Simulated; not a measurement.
# Calculated records

```
Angle-resolved view of the (110) face of WSi2 (12-atom slab)
1.0
     4.52671    0.00000    0.00000
    -2.28168    3.93077    0.00000
     0.00000    0.00000   22.81750
Si W
8 4
Direct
  0.32306 0.66153 0.65273
  0.67694 0.33847 0.65273
  0.33060 0.16530 0.54980
  0.66940 0.83470 0.54980
  0.33060 0.66530 0.45020
  0.66940 0.33470 0.45020
  0.32306 0.16153 0.34727
  0.67694 0.83847 0.34727
  0.00000 0.00000 0.64428
  0.00000 0.50000 0.54980
  0.00000 0.00000 0.45020
  0.00000 0.50000 0.35572
# method: DFT, PBE, plane-wave PAW, default files, scalar-relativistic
# program: unnamed code
# settings of one run: cutoff 420 eV, 10×10×1 k-mesh, Fermi-Dirac occupations, smearing width 0.05 eV, photon energies (21.2, 40.8, 100, 1486.7, 5414.7) eV, gaussian fwhm 0.2 eV, lorentzian fwhm at zero 0.1 eV, lorentzian slope 0.03 eV per eV, sample temperature 300 K, light unpolarised, analyser angle 90 deg from the beam (unpolarised) or the polarisation (linear), emission gaussian fwhm 0.2 eV, emission angle 30 deg from the normal, DOS method Gaussian, spectral half width 0.05 eV, supercell matrix ([1, 0, 0], [0, 1, 0], [0, 0, 1]), paw, PAW set soft 2
# cost: 3 runs, 15 min in all on 4 threads of Intel Xeon at 2.50GHz (Skylake/Cascade Lake), shared host (the runs of this entry)
# notes: The program’s warnings: xc potential rough in thin density. Spin–orbit coupling is left out, which matters for the heavy atoms here.
# work function: 4.34 eV
# states held at the top: 0.18 eV at Γ (49 % on each face); 0.26 eV at Γ (48 % on each face); 0.45 eV at Γ (47 % on each face); 0.63 eV at Γ (48 % on each face)
# W 5d centre of the filled part above −10 eV, from the plotted curve, layer 1: -2.57 eV
# W 5d centre of the filled part above −10 eV, from the plotted curve, layer 3: -3.25 eV
# Si core shifts among the listed atoms, from the last listed one: -0.24 to +0.00 eV
# W core shifts among the listed atoms, from the last listed one: -0.45 to +0.00 eV
```

[Logs are printed without paths, hosts, clocks, repeated set-up lines and the standing remarks that a program may print on its own settings, such as how far it seeks lower states.]

[Hosts, paths, dates, database ids (printed as entryN), source tags and the programs' standing remarks are cut or masked in the printed files.]

[Maps of the electrostatic potential energy from the program leave out the sawtooth potential of an applied field or a dipole correction, so their vacuum need not be flat; work functions include it.]
